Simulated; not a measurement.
G0W0 rungs for Si3N4 (I-43d).

The structure is cubic, space group I-43d (No. 220). Conventional cell: a = 6.475 Å, b = 6.475 Å, c = 6.475 Å, α = 90.00°, β = 90.00°, γ = 90.00°. Nearest to Si lie 4 N at 1.75 Å. N has 3 Si at 1.75 Å nearest. Farther neighbours and most contacts between anions are not listed.

```xyz
14
Lattice="-3.2374 3.2374 3.2374 3.2374 -3.2374 3.2374 3.2374 3.2374 -3.2374" Properties=species:S:1:pos:R:3 pbc="T T T"
Si    2.4280    3.2374   -1.6187
Si   -1.6187    2.4280    3.2374
Si    0.8093    3.2374    1.6187
Si    1.6187    0.8093    3.2373
Si    3.2374   -1.6187    2.4280
Si    3.2374    1.6187    0.8093
N     1.8220    1.8220    1.8220
N     0.2033   -0.2033    3.0340
N     1.4154    4.6527   -1.4154
N     3.0340    0.2033   -0.2033
N    -1.4154    1.4154    4.6527
N     0.2033    0.2033    0.2033
N     4.6527   -1.4154    1.4154
N    -0.2033    3.0340    0.2033
```

The cell and positions come from the Crystallography Open Database and are kept as given unless a step says otherwise. This is not the form that Si3N4 usually takes at ambient conditions. PAW set soft_2, made with PBE.

Runs so far (start LDA, default PAW files, 4×4×4 mesh). Times are wall times on 1 × NVIDIA H100 80GB HBM3 (shared by 6 runs) with 3 threads of AMD EPYC 7R13 (Zen 3), shared host, good to a factor of about two.

| bands summed | cutoff (eV) | gap on the mesh (eV) | time |
| --- | --- | --- | --- |
| 134 | 48 | 5.299 | 13 s |
| 321 | 96 | 5.416 | 22 s |

**Question.** What should the next rung give, with 655 bands and screening to 160 eV, and where is the limit?

The error falls about as one over the bands when the cutoff rises with them. A line through the two highest rungs given predicts 5.459 eV; the run gave 5.598 eV, a miss of 0.138 eV, so the law fails here: the steps don't follow it yet. The two highest rungs put the limit near 5.772 eV, the pair below near 5.501 eV; neither can be trusted until a further rung is run.

Gaps are over the mesh's points; an edge off the mesh would be missed. Limits: not at the basis limit.

[Paths, hosts, dates, memory and timing lines, banners, echoed tables and standing remarks are left out of the program output.]

[Logs are printed without paths, hosts, clocks, repeated set-up lines and the standing remarks that a program may print on its own settings, such as how far it seeks lower states.]

[Runs of the session that timed out or met a known fault of the program may be left out.]

[Cells called generated may have been cut or substituted from an entry of the Crystallography Open Database or the Materials Project.]

[Hosts, paths, dates, database ids (printed as entryN), source tags and the programs' standing remarks are cut or masked in the printed files.]
